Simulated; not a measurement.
# vanadium_Ca in CaC2 (C2/m), charge −1, part 2 of 2

How does the lattice of CaC2 (C2/m) respond to vanadium_Ca at charge −1, and which states lie at the filling edge? The model is a cell of 48 host atoms with 1 Ca taken out and 1 V put in.

Plane-wave PAW DFT, LDA; relaxation and single points of a defect supercell at fixed charge in a uniform background.

So far: Starting point; Geometry, LDA.

**2. Geometry, LDA (continued)**

Level of this step: plane-wave PAW DFT, LDA; relaxation of all atoms of a defect supercell at fixed charge in a uniform background.

The steps of the relaxation (22 of 35):

```
step  energy less that of the first step (eV)  largest force component (eV/Å)
   1                                   0.0000                          7.5661
   3                                  -4.7765                          1.1241
   4                                  -5.1461                          0.9560
   6                                  -5.3358                          1.1101
   7                                  -5.3856                          0.0781
   9                                  -5.3914                          0.0438
  11                                  -5.3929                          0.0545
  12                                  -5.3934                          0.0233
  14                                  -5.3943                          0.0152
  16                                  -5.4023                          0.2383
  17                                  -5.4774                          0.4309
  19                                  -5.4883                          1.0273
  20                                  -5.5168                          0.5227
  22                                  -5.5124                          1.3298
  24                                  -5.6351                          1.8182
  25                                  -5.7821                          3.4151
  27                                  -6.5549                          1.4295
  29                                  -7.0630                          0.2694
  30                                  -7.0613                          0.3367
  32                                  -7.1051                          0.2167
  33                                  -7.1094                          0.0335
  35                                  -7.1106                          0.0077
```

Relaxation steps 8, 18, 22, 30, 32 were tried and not accepted.

The atoms that moved most (Å, from the sites as typed, ahead of the random displacement, the mean shift of all atoms taken out):

```
atom      dx      dy      dz  length
 C44  -0.746   0.514  -0.186   0.924
 C48  -0.744  -0.514  -0.186   0.923
 C34   0.512   0.290  -0.081   0.594
 C38   0.510  -0.289  -0.080   0.591
 C45   0.463  -0.001  -0.273   0.538
 C40   0.422  -0.001  -0.301   0.518
 C19   0.021   0.513  -0.002   0.514
 C23   0.022  -0.512  -0.002   0.512
```

The largest force component ends at 0.0077 eV/Å, within the tolerance of 0.01 eV/Å. The energy fell by 7.11 eV, counted from the randomly displaced start.

Neighbours of V6 at the end:

```
atom  distance (Å)
 C23         2.022
 C19         2.022
 C48         2.030
 C44         2.031
 C45         2.126
 C27         2.207
 C22         2.220
 C29         3.293
 C25         3.293
 C34         3.300
 C38         3.301
```

**3. Levels and charges at this geometry**

This run also reports how far each state near the gap is spread.

The input, qm1.point/input.yaml:

```yaml
crystal:
  checkpoint: "../qm1.relax_smeared.run"
  host: checkpoint
total_charge: -1
basis:
  ecutwfc: 420
  xc_grid: 2
hamiltonian:
  xc: lda
kpoints:
  mp_grid: { grid: [1, 1, 1] }
scf:
  occupations: { method: fermi_dirac, width: 0.01 }
  max_iter: 80
output:
  forces: true
  eigenvalues: true
  charged_corrections:
    epsilon: [[4.32, 0.0, -0.05], [0.0, 3.7, 0.0], [-0.05, 0.0, 4.23]]
    static_epsilon: [[8.89, 0.0, 0.78], [0.0, 9.15, 0.0], [0.78, 0.0, 9.66]]
    defect_position: [0.626687, 0.527475, 0.400788]
  eigenstates: { localisation: true }
  populations: true
  band_densities: [{ bands: [v1, v1] }, { bands: [c1, c1] }]
  write_density: true
  write_potential: true
  volumetric_format: npy
  elf: true
checkpoint:
  write: "../qm1.point.run"
  compress: false
  write_wavefunctions: false
  write_every: 100000
```

Launch:

```bash
> dft run input.yaml --threads 4 --pin off --max-ram 7536MiB --backend cpu --events-out ev --progress --plain --runs-dir out
```

Numbers of over 12 decimals in the logs are rounded to 6 here.

Output:

```text
[...]
crystal.checkpoint: the structure is that of <dir>, a `relax` run, at its step 35: its result, under lda at a charge of -1 e; 48 atoms read, 0 with a starting moment; no density is read with it (checkpoint.read); crystal.structure_sha256 for this input is
[...]
Crystal: 48 atoms, lattice volume = 720.296 Å³
Basis set: ecut = 420 eV, 14103 PW (Γ), exchange–correlation on 162×128×162 points (8 copies of the dense FFT grid, shifted against one another)
Bands: 194, of which v1, the nominal top of the filled ones, is band 146 counted from 1 (145 counted from 0)
Symmetry: 1 space group operations
[...]
k-points: 1
[...]
SCF iter   1: F=—  HF=-37213.776772 eV  |F-HF|=—  |Δ(HF+E_count)|=         —  Δρ=1.26e-2  dr2=1.41e0  ethr=1.77e-3  ⟨swp⟩=6.0  Hψ=778  notcnv=0  defer=23
[...]
SCF iter   8: F=-37213.309356 eV  HF=-37213.309356 eV  |F-HF|=2.19e-9  |Δ(HF+E_count)|=   7.26e-9  Δρ=9.01e-7  dr2=7.55e-9  ethr=3.42e-11  ⟨swp⟩=26.0  Hψ=1772  notcnv=0
SCF 1 converged in 8 iterations: F = -37213.309356 eV  dr2 = 7.55e-9
[...]
SCF converged after 8 iterations
Free energy (F): -37213.309356 eV
[...]
Internal energy: -37213.309356 eV  (E = F + TS)
E sigma→0 (E₀):  -37213.309356 eV
Fermi energy:    6.897385 eV
[...]
--- Forces (eV/Å), atoms counted from 1 ---
  atom   1  Ca    -0.00020314     0.00014153     0.00130309
  atom   2  Ca     0.00542113     0.00066777     0.00009600
  [... 3 atoms left out ...]
  atom   6  V      0.00156168    -0.00523835     0.00256181
  [... 12 atoms left out ...]
  atom  19  C      0.00131488     0.00048355    -0.00158462
  [... 2 atoms left out ...]
  atom  22  C     -0.00083768     0.00036985     0.00107082
  atom  23  C     -0.00028255     0.00108129    -0.00379198
  [... 3 atoms left out ...]
  atom  27  C      0.00456767    -0.00057762    -0.00445833
  [... 6 atoms left out ...]
  atom  34  C      0.00089844     0.00209157     0.00120002
  [... 3 atoms left out ...]
  atom  38  C      0.00456413    -0.00165565    -0.00075920
  [... 5 atoms left out ...]
  atom  44  C     -0.00166179     0.00574203    -0.00216698
  atom  45  C      0.00620682     0.00227749    -0.00517327
  [... 2 atoms left out ...]
  atom  48  C      0.00078099    -0.00108441     0.00234057
  max |Σ_I F_I| component: 1.54e-5 eV/Å
[...]
F Makov-Payne    = n/a  (the rows are of the electrons' constant alone; dft place-levels tells what screens the charge)
[...]
--- Band table (eV) ---
[...]
--- Löwdin populations: 48 sites ---
  site symbol       q [e]
     0     Ca      8.3717
     1     Ca      8.3327
  [... 3 atoms left out ...]
     5      V     12.2417
  [... 12 atoms left out ...]
    18      C      4.5326
  [... 2 atoms left out ...]
    21      C      4.7421
    22      C      4.5330
  [... 3 atoms left out ...]
    26      C      4.7141
  [... 6 atoms left out ...]
    33      C      4.8321
  [... 3 atoms left out ...]
    37      C      4.8329
  [... 5 atoms left out ...]
    43      C      4.5114
    44      C      4.3905
  [... 2 atoms left out ...]
    47      C      4.5113
  spilling = 0.014423 (of n_electrons = 292.000000)
--- Band densities, each state counted as filled ---
  window                                       electrons  max residual (eV)  cut levels
  bands: [v1, v1]                               2.000000             1.4e-9           0
  bands: [c1, c1]                               2.000000             2.8e-4           0
```

Elapsed: 3.7 s, on 4 threads of Intel Xeon Platinum 8488C (Sapphire Rapids), shared host; peak memory 0.88 GiB; 12 s of CPU time.

States next to the filling edge at the first k-point, on the run's own zero (eigenstates.tsv). The participation number counts the atoms that a state is spread over, of 48; bands count from 0.

```
spin  band  energy (eV)  occupation  participation  largest share on  share
both   140        4.540        2.00           23.9               C37   0.07
both   141        4.547        2.00           12.8               C34   0.12
both   142        4.618        2.00           22.4               C45   0.08
both   143        4.778        2.00           12.7               C34   0.10
both   144        6.370        2.00            7.9                V6   0.30
both   145        6.582        2.00            7.3                V6   0.33
both   146        7.213        0.00            4.3                V6   0.47
both   147        7.657        0.00           20.5               C46   0.09
both   148        7.719        0.00           21.1               C43   0.08
both   149        7.862        0.00           21.7               C41   0.10
both   150        7.957        0.00           30.1               Ca2   0.06
```

Under LDA at the zone centre alone, the highest filled state is spread over 7 of 48 atoms, and the lowest empty one, 0.63 eV above it, is spread over 4 of 48 atoms.

Löwdin populations of the atoms near the centre, and their excess over far atoms of the same element, which can also hold differences between inequivalent host sites (the log counts sites from 0):

```
atom  distance from the centre (Å)  electrons  excess
  V6                          0.29     12.242       -
 C48                          1.83      4.511  -0.184
 C44                          1.85      4.511  -0.184
 C45                          1.97      4.390  -0.305
 C23                          2.18      4.533  -0.163
 C19                          2.19      4.533  -0.163
 C22                          2.33      4.742   0.046
 C27                          2.44      4.714   0.018
```

Smooth density of the highest filled band in the ac plane at fractional y = 0.527, through the centre, with atoms of Ca and V and C within 0.45 Å of it.

Values in Å⁻³, 13 rows by 16 columns, each cell a mean:
```
0.00 0.00 0.00 0.00 0.00 0.00 0.00 0.00 0.00 0.00 0.00 0.00 0.00 0.00 0.00 0.00
0.00 0.00 0.00 0.00 0.00 0.00 0.00 0.00 0.00 0.00 0.00 0.00 0.00 0.00 0.00 0.00
0.00 0.00 0.00 0.00 0.00 0.00 0.00 0.00 0.00 0.00 0.00 0.00 0.00 0.00 0.00 0.00
0.00 0.00 0.00 0.00 0.00 0.00 0.00 0.00 0.00 0.00 0.00 0.00 0.00 0.00 0.00 0.00
0.00 0.00 0.00 0.00 0.00 0.00 0.01 0.00 0.00 0.00 0.00 0.00 0.00 0.00 0.00 0.00
0.00 0.00 0.00 0.00 0.00 0.00 0.00 0.00 0.01 0.00 0.00 0.00 0.00 0.00 0.00 0.00
0.00 0.00 0.00 0.00 0.00 0.00 0.00 0.01 0.01 0.02 0.08 0.01 0.00 0.00 0.00 0.00
0.00 0.00 0.00 0.00 0.00 0.00 0.00 0.00 0.03 0.32 0.40 0.04 0.00 0.00 0.00 0.00
0.00 0.00 0.00 0.00 0.00 0.00 0.00 0.00 0.02 0.16 0.05 0.01 0.00 0.00 0.00 0.00
0.00 0.00 0.00 0.00 0.00 0.00 0.00 0.00 0.00 0.01 0.00 0.00 0.02 0.00 0.00 0.00
0.00 0.00 0.00 0.00 0.00 0.00 0.00 0.00 0.00 0.00 0.00 0.00 0.00 0.00 0.00 0.00
0.00 0.00 0.00 0.00 0.00 0.00 0.00 0.00 0.00 0.00 0.00 0.00 0.00 0.00 0.00 0.00
0.00 0.00 0.00 0.00 0.00 0.00 0.00 0.00 0.00 0.00 0.00 0.00 0.00 0.00 0.00 0.00
```
Columns run along a (12.0 Å), rows up along c (12.0 Å). Atoms in or near the plane, at fractional coordinates: Ca at (0.12, 0.89), V at (0.60, 0.39), Ca at (0.38, 0.59), C at (0.04, 0.03), C at (0.55, 0.53), C at (0.28, 0.72), C at (0.76, 0.25), C at (0.22, 0.77), C at (0.70, 0.30).

Smooth density of the lowest empty band in the ac plane at fractional y = 0.527, through the centre, with atoms of Ca and V and C within 0.45 Å of it.

Ten steps, logarithmic in the rise over the least value, from '0' (0.00 Å⁻³) to '9' (0.59 Å⁻³), each cell a mean:
```
0000000000000000000000000000000000
0000000000000000000000000000000000
0000000000000000000000000000000000
0000000000000000000000000000000000
0000000000000000000000000000000000
0000000000000000000000000000000000
0000000000000000000001111000111000
0000000000000000000012210011211000
0000000000000000000123210233200000
0000000000000000001343113432000000
0000000000000000002431256421111000
0000000000000000001104785443210000
1000000000000123320027988643210001
1000000000011234312479997432100111
0000000000112331257999743321022211
0000000000111102578996101211333210
0000000000100135656863210014421000
0000000000001244245533210122100000
0000000000012221233321024310000000
0000000000112100122100244200000000
0000000001110000110002332000000000
0000000000000000000012210000000000
0000000000000000000111100000000000
0000000000000000000110000000000000
```
Columns run along a (12.0 Å), rows up along c (12.0 Å). Atoms in or near the plane, at fractional coordinates: Ca at (0.12, 0.89), V at (0.60, 0.39), Ca at (0.38, 0.59), C at (0.04, 0.03), C at (0.55, 0.53), C at (0.28, 0.72), C at (0.76, 0.25), C at (0.22, 0.77), C at (0.70, 0.30).

Electrostatic potential energy in the ac plane at fractional y = 0.527, through the centre, with atoms of Ca and V and C within 0.45 Å of it. With pseudopotentials it is smooth inside the atoms' cores, unlike the true potential.

Ten even steps from '0' (-44 eV) to '9' (10 eV), each cell a mean:
```
4798731258999999999999999989999963
8985100379999999999999999999999877
9740004799889999999999999999999999
7400158974478899999999999999999999
6435798510455799999999999999999998
7778984013104899888899999999999998
8999974430048987667899999999999998
9999888622699742358999999999999999
9999998779986200479999999999999999
9999999999851015899888999999999999
9999999998632368986468998889999999
9999999998656899841488755689999999
9999999998889998425874334799999999
9999999999999997678634337998999999
9999999999999998985344478646899999
9999999999999999863335762036679999
9999999999999999754578500221389999
8899999999999999888996223002799987
7899999999999999999987661048998655
8999999999999999999999865799974125
9999999999999999999999989998620158
9987899999999999999999999986312689
7447999888899999999999999875457899
1269987667899999999999999877789996
```
Columns run along a (12.0 Å; values clipped at the 3rd and 97th percentile), rows up along c (12.0 Å). Atoms in or near the plane, at fractional coordinates: Ca at (0.12, 0.89), V at (0.60, 0.39), Ca at (0.38, 0.59), C at (0.04, 0.03), C at (0.55, 0.53), C at (0.28, 0.72), C at (0.76, 0.25), C at (0.22, 0.77), C at (0.70, 0.30).

**4. Outcome**

- charge: −1
- total moment: none, the run has no spin polarisation
- energy gained in the first finished relaxation of this state as set up: 7.11 eV, from the randomly displaced start
- largest displacement from the ideal sites: 0.92 Å
- neighbours of V6: C 2.02, C 2.02, C 2.03, C 2.03, C 2.13, C 2.21, C 2.22 Å
- move of V6 off its site: 0.28 Å
- highest filled state at the first k-point: spread over 7 of 48 atoms
- lowest empty state at the first k-point: 0.63 eV above it, spread over 4 of 48 atoms

**Reading.** At charge −1 the cell relaxes by 7.11 eV from its start (a figure that depends in part on that start) in its first finished relaxation; after the last one (LDA) atoms stand up to 0.92 Å from the ideal sites; at the first k-point the highest filled state is spread over 7 of 48 atoms and the lowest empty one lies 0.63 eV above it. The energy fell by 7.111 eV from the randomly displaced start; against the sites as typed, C44 ends farthest off, by 0.92 Å, once the mean shift is taken out. Keep in mind: sampling at the zone centre alone can move energies of charged and open-shell states by tenths of an eV or more in cells of this size; the images are only 7.4 Å apart; LDA makes the gap too small and tends to spread out bound carriers.

[Logs are printed without paths, hosts, clocks, repeated set-up lines and the standing remarks that a program may print on its own settings, such as how far it seeks lower states.]

[Hosts, paths, dates, database ids (printed as entryN), source tags and the programs' standing remarks are cut or masked in the printed files.]

[A defect's name tells the site on which it was built; relaxed atoms can leave that site.]

[For some hosts the program warned that the k-mesh of the response run may be too coarse for force constants and the static dielectric constant; such warnings are not shown here.]
